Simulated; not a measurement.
**Sensitivity of the G0W0 gap of In2O3 (R-3c)**

A base run on In2O3 (R-3c), then changed inputs.

Calculated with an electronic-structure code; G0W0 on LDA, plane waves, PAW.

### 1. The starting structure

It takes space group R-3c (No. 167, trigonal). Conventional cell: a = 5.487 Å, b = 5.487 Å, c = 14.510 Å, α = 90.00°, β = 90.00°, γ = 120.00°. Nearest to In lie 6 O at 2.12 to 2.26 Å. Nearest to O lie 4 In at 2.12 to 2.26 Å. Farther neighbours and most contacts between anions are not listed.

Coordinates:

```cif
data_structure
_symmetry_space_group_name_H-M 'R-3c:H'
_symmetry_Int_Tables_number 167
_cell_length_a 5.4870
_cell_length_b 5.4870
_cell_length_c 14.5100
_cell_angle_alpha 90.000
_cell_angle_beta 90.000
_cell_angle_gamma 120.000
_cell_volume 378.33
loop_
_atom_site_label
_atom_site_type_symbol
_atom_site_symmetry_multiplicity
_atom_site_Wyckoff_symbol
_atom_site_fract_x
_atom_site_fract_y
_atom_site_fract_z
_atom_site_occupancy
In1 In 12 c 0.33333 0.66667 0.02398 1
O1 O 18 e 0.29800 0.00000 0.25000 1
```

The cell and positions come from the Crystallography Open Database and are kept as given unless a step says otherwise. This is not the form that In2O3 usually takes at ambient conditions. The default PAW set here is soft_2. Its files were made with PBE.

### 2. The base run: 2×2×2 mesh, 321 empty bands, screening to 108 eV

G0W0 replaces the xc potential by the self-energy, built once from these orbitals. Only a window of levels is corrected, while the sums run over the empty bands that the input names.

Contents of input.yaml:

```yaml
crystal:
  lattice:
    - [2.7435, 1.5839604635, 4.8366666667]
    - [-2.7435, 1.5839604635, 4.8366666667]
    - [0.0, -3.167920927, 4.8366666667]
  atoms:
    - { symbol: In, position: [0.35731, 0.35731, 0.35731] }
    - { symbol: In, position: [0.14269, 0.14269, 0.14269] }
    - { symbol: In, position: [0.64269, 0.64269, 0.64269] }
    - { symbol: In, position: [0.85731, 0.85731, 0.85731] }
    - { symbol: O, position: [0.548, 0.952, 0.25] }
    - { symbol: O, position: [0.25, 0.548, 0.952] }
    - { symbol: O, position: [0.952, 0.25, 0.548] }
    - { symbol: O, position: [0.452, 0.048, 0.75] }
    - { symbol: O, position: [0.75, 0.452, 0.048] }
    - { symbol: O, position: [0.048, 0.75, 0.452] }
kpoints:
  mp_grid: { grid: [2, 2, 2] }
hamiltonian:
  xc: lda
scf:
  occupations: { method: fixed }
gw:
  n_empty_bands: 321
  ecut_chi: 108
  qp_bands: [v3, c3]
  qp_kpoints: band_edges
  screening: { model: contour_deformation }
```

On the command line:

```bash
> dft run input.yaml --threads 3 --pin off --max-ram 64512MiB --backend cuda --events-out ev --progress --plain --runs-dir out --devices 1 --max-vram 24GiB  # rebuilt from the run's record
```

Numbers of over 12 decimals in the logs are rounded to 6 here.

Log:

```text
GPUs: using 1 of 1 available (devices: 1).
Engine: dft, x86_64-unknown-linux-gnu
Pseudopotentials: kind: paw
Pseudopotential: In, paw, valence charge 13, recommended cutoff 420 eV (normal), In.paw
Pseudopotential: O, paw, valence charge 6, recommended cutoff 420 eV (normal), O.paw
Functional definition: SPW92
  exchange = slater_x
  correlation = pw_c
concurrent solve slots: 2 of 3 are kept, ahead of what memory takes: no pass of the eigensolver takes more rounds on 2
device memory: the entry about to start is reckoned to put 2.0 GiB on a device that reports 66.1 GiB free (of which the cap on the GPU budget leaves the run 24.0 GiB)
GPU FFT provider: cuFFT
GPU libraries: cuBLAS 13.8.2, cuFFT 12.4.0, cuSOLVER 12.3.4
Crystal: 10 atoms, lattice volume = 126.109 Å³
Basis set: ecut = 420 eV, 2453 PW (Γ)
Bands: 54, of which v1, the nominal top of the filled ones, is band 44 counted from 1 (43 counted from 0)
Symmetry: 12 space group operations
Space group: R-3c (ITA 167), of the structure as read, at distance tolerance 5.0e-5 Å
k-points: 4 of 8
Non-local potential: In, projectors of the file, l = 0: 2, l = 1: 2, l = 2: 2, l = 3: 2
Non-local potential: O, projectors of the file, l = 0: 2, l = 1: 2, l = 2: 1
PAW form: soft (Blöchl's): semilocal exchange-correlation on the pseudo side does not see the compensation charge
PAW frozen core: In, regenerated for the run's functional, and the local potential with it (the file was generated under x = pbe(κ = 0.804, μ = 0.219515), c = pbe(β = 0.066725))
PAW frozen core: O, regenerated for the run's functional, and the local potential with it (the file was generated under x = pbe(κ = 0.804, μ = 0.219515), c = pbe(β = 0.066725))
PAW one-centre angular grid: In, 590 points (default); XC on 64 Gauss nodes
PAW one-centre angular grid: O, 110 points (default); XC on 64 Gauss nodes
Initial density: superposition of atomic densities (neutral atoms: chi_scale 0, normalization atom), corrected by the library's trained network
Initial wavefunctions: pseudopotential atomic-orbital guess
GPU buffer pool allocated for 64000 grid points (all kernels)
GPU transforms: local potential and band sums: pruned to the plane-wave sphere, on 40×40×40
Functional: x = slater, c = lda
SCF iter   1: F=—  HF=-25161.316260 eV  |F-HF|=—  |Δ(HF+E_count)|=         —  Δρ=1.87e-2  dr2=3.66e-1  ethr=1.77e-3  ⟨swp⟩=5.0  Hψ=767  notcnv=0  defer=32
preconditioner: auto → Resta (q_TF=auto, 2.569 Å⁻¹)  ε∞=4.7  [insulator: Δε(μ)=1.030 eV  Ē_g=16.029 eV  n_scr=32 (ndim 8)  ℏωp=31.0 eV  f_vac=0.019  ε∞_Penn≈4.7]
SCF iter   2: F=—  HF=-25161.213174 eV  |F-HF|=—  |Δ(HF+E_count)|=   1.03e-1  Δρ=4.91e-3  dr2=1.35e-2  ethr=4.16e-4  ⟨swp⟩=2.8  Hψ=408  notcnv=0  defer=32
[...]
E_band       = 11.030182
  E_kinetic    = 2029.408069
  E_local      = -5866.738950  (includes V_loc(G=0)·N_el)
  E_nonlocal   = 1797.200936
  E_hartree    = 2239.058635
  E_xc         = -1281.948793
  E_vxc        = -956.193043  (∫ρ·V_xc dr)
  E_paw        = -16968.812265  (= ΣΔE_a)
  E_vpaw       = -1470.778453  (= ΣTr[D̂ρ^β])
  E_aug_tail   = 0.014822  (compensation charges beyond the density's cutoff)
  E_ewald      = -7111.109369
  E_core_change = 1.719675  (= ΣΔE_core)
  E_smearing   = -0.000000  (= −TS)
  E_closure    = 0.000000  (closes the sum)
  Σ components = -25161.207241   (vs F -25161.207241, Δ=0.00e0)
--- Band table (eV) ---
  k-point 0: bands = [... 40 lower, 8.3306, 8.3306, 8.5620, 8.5620, 9.7717, 14.0001, 14.6699, 15.7560, ... 6 higher]
  k-point 1: bands = [... 40 lower, 7.8299, 7.8299, 8.5437, 8.5437, 13.4592, 13.4592, 14.3195, 14.3195, ... 6 higher]
  k-point 2: bands = [... 40 lower, 8.0468, 8.2576, 8.5196, 8.5690, 13.6853, 13.9966, 14.9321, 15.0230, ... 6 higher]
  k-point 3: bands = [... 40 lower, 8.4134, 8.4134, 8.4134, 8.4134, 12.9077, 12.9077, 15.6064, 15.6064, ... 6 higher]
--- G₀W₀: contour deformation, 7 samples at zero and on the imaginary axis and 2 off it, 8 q-points, 321 empty bands' worth ---
  eigenvalues of the whole cell's RPA ε∞ on this k-mesh (on a slab, of 1 + 4πα/V) = 9.0396, 9.0396, 9.7068; static W/v taken at q = 0 is 0.108099
  bands read: the sum over 365 bands ends inside a degenerate multiplet in 2 slots, whose members it reads at an even weight; the widest, k=3: bands 365 to 368 (counted from 1) at 1/4 each
  gw.qp_kpoints: band_edges: 4 of 4 stored k-points solved, in 1 pass; an edge of the gap read off the rows below is read off those points alone
  `?` marks the rows in doubt; gw_qp.tsv's column doubts and the gw_qp event give each row's grounds
    ik  band        ε_KS         Σx   Σc(E_QP)       V_xc       Z   E_QP_lin       E_QP  E_QP is
     0    42      8.3306   -26.6102     4.8927   -21.4820  0.7043     8.0928     8.0951  root
     0    43      8.5620   -27.6514     4.7052   -22.7274  0.7101     8.3414     8.3433  root
     0    44      8.5620   -27.6514     4.7052   -22.7274  0.7101     8.3414     8.3433  root
     0    45      9.7717   -12.1112    -3.9548   -16.7667  0.7663    10.4941    10.4723  root
     0    46     14.0001    -9.2330    -4.7630   -14.8850  0.7627    14.9315    14.8891  root
     0    47     14.6699   -13.1003    -4.8887   -19.1858  0.7470    15.9825    15.8668  root ?
     1    42      7.8299   -26.3524     4.7739   -21.3263  0.7044     7.5750     7.5777  root
     1    43      8.5437   -26.9517     4.9363   -21.7771  0.7045     8.3032     8.3054  root
     1    44      8.5437   -26.9517     4.9363   -21.7771  0.7045     8.3032     8.3054  root
[...]
2    47     14.9321   -13.7555    -4.8840   -19.8255  0.7346    16.2295    16.1181  root ?
[...]
3    43      8.4134   -27.0081     4.8667   -21.9014  0.7056     8.1710     8.1733  root
     3    44      8.4134   -27.0081     4.8667   -21.9014  0.7056     8.1710     8.1733  root
     3    45     12.9077   -13.2709    -3.9878   -18.1734  0.7482    13.8664    13.8225  root
     3    46     12.9077   -13.2709    -3.9878   -18.1734  0.7482    13.8664    13.8225  root
     3    47     15.6064   -13.3434    -5.2291   -19.8664  0.7368    17.0110    16.9003  root ?
[key lines of the parts left out:]
SCF converged after 7 iterations
Free energy (F): -25161.207241 eV
Fermi energy:    8.568993 eV
```

Wall time 5.6 s (1 × NVIDIA H100 80GB HBM3 (shared by 3 runs) with 3 threads of AMD EPYC 7R13 (Zen 3), shared host); peak memory 1.2 GiB.

The column dr2 measures how far the density is from self-consistency, as an energy; F and HF (Harris–Foulkes) agree once it is small.

Numbers from this step:

```yaml
bands_summed: 365
rpa_eps_infinity_on_this_mesh_eigenvalues: 9.040, 9.040, 9.707
plane_waves_in_the_screening_matrix: 327
q_points_in_the_mesh: 8
g0w0_gap_on_the_mesh: 2.129 eV
k_of_the_valence_top: 0, 0, 0
k_of_the_conduction_bottom: 0, 0, 0
starting_gap_on_the_mesh: 1.203 eV
z_at_the_valence_top: 0.7101
z_at_the_conduction_bottom: 0.7663
least_direct_g0w0_gap_on_the_computed_points: 2.129 eV
```

The gap on the mesh goes from 1.20 eV to 2.13 eV, a correction of +0.93 eV. Between the two edge states, bare exchange in place of the xc potential would open the gap by 9.58 eV, and correlation takes back 8.66 eV.

### 3. Variant: wider window of levels

Edit input.yaml of step 2 so:

```diff
@@ -23,6 +23,6 @@
 gw:
-  n_empty_bands: 321
-  ecut_chi: 108
-  qp_bands: [v3, c3]
-  qp_kpoints: band_edges
+  n_empty_bands: 286
+  ecut_chi: 100
+  qp_bands: [v8, c4]
+  qp_kpoints: [[0, 0, 0]]
   screening: { model: contour_deformation }
```

Log:

```text
GPUs: using 1 of 1 available (devices: 1).
[...]
GPU FFT provider: cuFFT
GPU libraries: cuBLAS 13.8.2, cuFFT 12.4.0, cuSOLVER 12.3.4
Crystal: 10 atoms, lattice volume = 126.109 Å³
Basis set: ecut = 420 eV, 2453 PW (Γ)
Bands: 54, of which v1, the nominal top of the filled ones, is band 44 counted from 1 (43 counted from 0)
Symmetry: 12 space group operations
[...]
k-points: 4 of 8
[...]
GPU buffer pool allocated for 64000 grid points (all kernels)
[...]
SCF iter   1: F=—  HF=-25161.316260 eV  |F-HF|=—  |Δ(HF+E_count)|=         —  Δρ=1.87e-2  dr2=3.66e-1  ethr=1.77e-3  ⟨swp⟩=5.0  Hψ=767  notcnv=0  defer=32
[...]
SCF iter   7: F=-25161.207241 eV  HF=-25161.207241 eV  |F-HF|=1.96e-10  |Δ(HF+E_count)|=   6.96e-9  Δρ=2.23e-6  dr2=6.47e-9  ethr=1.14e-10  ⟨swp⟩=8.5  Hψ=692  notcnv=0
SCF 1 converged in 7 iterations: F = -25161.207241 eV  dr2 = 6.47e-9
[...]
NSCF: frozen V_eff on 4 k-points
[...]
G₀W₀ screening: q 1/4
[... further progress lines ...]
[...]
SCF converged after 7 iterations
Free energy (F): -25161.207241 eV
[...]
Internal energy: -25161.207241 eV  (E = F + TS)
E sigma→0 (E₀):  -25161.207241 eV
Fermi energy:    8.568993 eV
[...]
--- Band table (eV) ---
  k-point 0: bands = [... 40 lower, 8.3306, 8.3306, 8.5620, 8.5620, 9.7717, 14.0001, 14.6699, 15.7560, ... 6 higher]
  k-point 1: bands = [... 40 lower, 7.8299, 7.8299, 8.5437, 8.5437, 13.4592, 13.4592, 14.3195, 14.3195, ... 6 higher]
  k-point 2: bands = [... 40 lower, 8.0468, 8.2576, 8.5196, 8.5690, 13.6853, 13.9966, 14.9321, 15.0230, ... 6 higher]
  k-point 3: bands = [... 40 lower, 8.4134, 8.4134, 8.4134, 8.4134, 12.9077, 12.9077, 15.6064, 15.6064, ... 6 higher]
[...]
0    37      7.8042   -26.2210     4.7507   -21.3095  0.7051     7.6424     7.6434  root
     0    38      8.1141   -25.9713     4.9139   -20.9077  0.7017     7.9636     7.9644  root
     0    39      8.2338   -26.4523     5.2220   -20.9608  0.6997     7.9613     7.9643  root
     0    40      8.2338   -26.4523     5.2220   -20.9608  0.6997     7.9613     7.9643  root
     0    41      8.3306   -26.6102     4.9294   -21.4820  0.7050     8.1302     8.1318  root
     0    42      8.3306   -26.6102     4.9294   -21.4820  0.7050     8.1302     8.1318  root
     0    43      8.5620   -27.6514     4.7454   -22.7274  0.7108     8.3822     8.3834  root
     0    44      8.5620   -27.6514     4.7454   -22.7274  0.7108     8.3822     8.3834  root
     0    45      9.7717   -12.1112    -3.9424   -16.7667  0.7670    10.5074    10.4847  root
     0    46     14.0001    -9.2330    -4.7417   -14.8850  0.7629    14.9555    14.9104  root
     0    47     14.6699   -13.1003    -4.8303   -19.1858  0.7473    16.0223    15.9252  root
     0    48     15.7560   -12.1431    -5.0303   -18.3553  0.7339    17.0485    16.9380  root ?
```

Wall time 4.1 s (1 × NVIDIA H100 80GB HBM3 (shared by 3 runs) with 3 threads); peak memory 1.2 GiB.

Absolute levels on the run's own zero. QP, by row:

| k index | band | KS (eV) | Sigma_x (eV) | Sigma_c (eV) | Vxc (eV) | Z | QP linearised (eV) | QP (eV) | source | doubts |
| --- | --- | --- | --- | --- | --- | --- | --- | --- | --- | --- |
| 0 | 37 | 7.804 | -26.22 | 4.751 | -21.31 | 0.7051 | 7.642 | 7.643 | root |  |
| 0 | 38 | 8.114 | -25.97 | 4.914 | -20.91 | 0.7017 | 7.964 | 7.964 | root |  |
| 0 | 39 | 8.234 | -26.45 | 5.222 | -20.96 | 0.6997 | 7.961 | 7.964 | root |  |
| 0 | 40 | 8.234 | -26.45 | 5.222 | -20.96 | 0.6997 | 7.961 | 7.964 | root |  |
| 0 | 41 | 8.331 | -26.61 | 4.929 | -21.48 | 0.705 | 8.13 | 8.132 | root |  |
| 0 | 42 | 8.331 | -26.61 | 4.929 | -21.48 | 0.705 | 8.13 | 8.132 | root |  |
| 0 | 43 | 8.562 | -27.65 | 4.745 | -22.73 | 0.7108 | 8.382 | 8.383 | root |  |
| 0 | 44 | 8.562 | -27.65 | 4.745 | -22.73 | 0.7108 | 8.382 | 8.383 | root |  |
| 0 | 45 | 9.772 | -12.11 | -3.942 | -16.77 | 0.767 | 10.51 | 10.48 | root |  |
| 0 | 46 | 14 | -9.233 | -4.742 | -14.88 | 0.7629 | 14.96 | 14.91 | root |  |
| 0 | 47 | 14.67 | -13.1 | -4.83 | -19.19 | 0.7473 | 16.02 | 15.93 | root |  |
| 0 | 48 | 15.76 | -12.14 | -5.03 | -18.36 | 0.7339 | 17.05 | 16.94 | root | energies_apart |

Against the base:

| setting | base | variant |
| --- | --- | --- |
| empty bands | 321 | 286 |
| screening cutoff (eV) | 108 | 100 |
| levels asked | v3 to c3 | v8 to c4 |
| points asked | band edges | [[0, 0, 0]] |

### 4. Variant: accuracy level

Edit input.yaml of step 3 so:

```diff
@@ -25,4 +25,5 @@
   ecut_chi: 100
-  qp_bands: [v8, c4]
-  qp_kpoints: [[0, 0, 0]]
+  qp_bands: [v3, c3]
+  qp_kpoints: band_edges
   screening: { model: contour_deformation }
+accuracy: low
```

Log:

```text
settings of this run that can trade accuracy for cost: accuracy: low. Do not mix this run's numbers with those of runs without the same settings; the input reference describes each key
GPUs: using 1 of 1 available (devices: 1).
[...]
GPU FFT provider: cuFFT
GPU libraries: cuBLAS 13.8.2, cuFFT 12.4.0, cuSOLVER 12.3.4
Crystal: 10 atoms, lattice volume = 126.109 Å³
Basis set: ecut = 420 eV, 2453 PW (Γ)
Bands: 54, of which v1, the nominal top of the filled ones, is band 44 counted from 1 (43 counted from 0)
Symmetry: 12 space group operations
[...]
k-points: 4 of 8
[...]
GPU buffer pool allocated for 64000 grid points (all kernels)
[...]
SCF iter   1: F=—  HF=-25161.316260 eV  |F-HF|=—  |Δ(HF+E_count)|=         —  Δρ=1.87e-2  dr2=3.66e-1  ethr=1.77e-3  ⟨swp⟩=5.0  Hψ=767  notcnv=0  defer=32
[...]
SCF iter   7: F=-25161.207241 eV  HF=-25161.207241 eV  |F-HF|=1.96e-10  |Δ(HF+E_count)|=   6.96e-9  Δρ=2.23e-6  dr2=6.47e-9  ethr=1.14e-10  ⟨swp⟩=8.5  Hψ=692  notcnv=0
SCF 1 converged in 7 iterations: F = -25161.207241 eV  dr2 = 6.47e-9
[...]
G₀W₀ screening: q 1/4
[... further progress lines ...]
[...]
SCF converged after 7 iterations
Free energy (F): -25161.207241 eV
[...]
Internal energy: -25161.207241 eV  (E = F + TS)
E sigma→0 (E₀):  -25161.207241 eV
Fermi energy:    8.568993 eV
[...]
--- Band table (eV) ---
  k-point 0: bands = [... 40 lower, 8.3306, 8.3306, 8.5620, 8.5620, 9.7717, 14.0001, 14.6699, 15.7560, ... 6 higher]
  k-point 1: bands = [... 40 lower, 7.8299, 7.8299, 8.5437, 8.5437, 13.4592, 13.4592, 14.3195, 14.3195, ... 6 higher]
  k-point 2: bands = [... 40 lower, 8.0468, 8.2576, 8.5196, 8.5690, 13.6853, 13.9966, 14.9321, 15.0230, ... 6 higher]
  k-point 3: bands = [... 40 lower, 8.4134, 8.4134, 8.4134, 8.4134, 12.9077, 12.9077, 15.6064, 15.6064, ... 6 higher]
[...]
0    42      8.3306   -26.6102     4.9298   -21.4820  0.7051     8.1306     8.1322  root
     0    43      8.5620   -27.6514     4.7458   -22.7274  0.7109     8.3826     8.3838  root
     0    44      8.5620   -27.6514     4.7458   -22.7274  0.7109     8.3826     8.3838  root
     0    45      9.7717   -12.1112    -3.9437   -16.7667  0.7670    10.5080    10.4834  root
     0    46     14.0001    -9.2330    -4.7466   -14.8850  0.7629    14.9559    14.9055  root
     0    47     14.6699   -13.1003    -4.8290   -19.1858  0.7478    16.0236    15.9264  root ?
     1    42      7.8299   -26.3524     4.8099   -21.3263  0.7052     7.6118     7.6137  root
     1    43      8.5437   -26.9517     4.9741   -21.7771  0.7053     8.3417     8.3433  root
     1    44      8.5437   -26.9517     4.9741   -21.7771  0.7053     8.3417     8.3433  root
[...]
2    47     14.9321   -13.7555    -4.8808   -19.8255  0.7350    16.2694    16.1213  root ?
[...]
3    44      8.4134   -27.0081     4.9055   -21.9014  0.7063     8.2105     8.2122  root
     3    45     12.9077   -13.2709    -3.9698   -18.1734  0.7486    13.8943    13.8404  root
     3    46     12.9077   -13.2709    -3.9698   -18.1734  0.7486    13.8943    13.8404  root
     3    47     15.6064   -13.3434    -5.1717   -19.8664  0.7363    17.0523    16.9578  root
```

Run time: 3.1 s. Hardware: 1 × NVIDIA H100 80GB HBM3 (shared by 3 runs) with 3 threads; peak memory 1.2 GiB.

The G0W0 gap on the mesh is 2.100 eV.

Against the base:

| setting | base | variant |
| --- | --- | --- |
| empty bands | 321 | 286 |
| screening cutoff (eV) | 108 | 100 |
| accuracy | - | low |

| quantity | variant | base |
| --- | --- | --- |
| starting gap on the mesh | 1.203 | 1.203 |
| G0W0 gap on the mesh | 2.100 | 2.129 |
| least direct G0W0 gap on the computed points | 2.100 | 2.129 |
| Z at the valence top | 0.711 | 0.710 |
| Z at the conduction bottom | 0.767 | 0.766 |

### 5. Outcome

- base: 2.13 eV, 5.6 s
- wider window of levels: direct gap at the listed points 2.10 eV, 4.1 s
- accuracy level: 2.10 eV, 3.1 s

In words: Wider window of levels: only the listed points were computed; the least direct gap there is 2.10 eV, with empty bands, screening cutoff, levels asked and points asked changed against the base. Accuracy level: the gap moves by −0.03 eV. The variant differs from the base in empty bands, screening cutoff and accuracy together, so the change can't be laid to one of them. All runs here use a coarse mesh and modest cutoffs; they test settings and are not final values. The 2×2×2 mesh is coarse for this cell (its supercell is 12 Å along the shortest edge). The RPA ε∞ on it, from the LDA start, is 9.04 and 9.71; such meshes misread the long-range screening, most where the gap is narrow. The many-body steps are scalar-relativistic: spin-orbit coupling is not in them.

[Paths, hosts, dates, memory and timing lines, banners, echoed tables and standing remarks are left out of the program output.]

[Logs are printed without paths, hosts, clocks, repeated set-up lines and the standing remarks that a program may print on its own settings, such as how far it seeks lower states.]

[Runs of the session that timed out or met a known fault of the program may be left out.]

[Cells called generated may have been cut or substituted from an entry of the Crystallography Open Database or the Materials Project.]

[Hosts, paths, dates, database ids (printed as entryN), source tags and the programs' standing remarks are cut or masked in the printed files.]
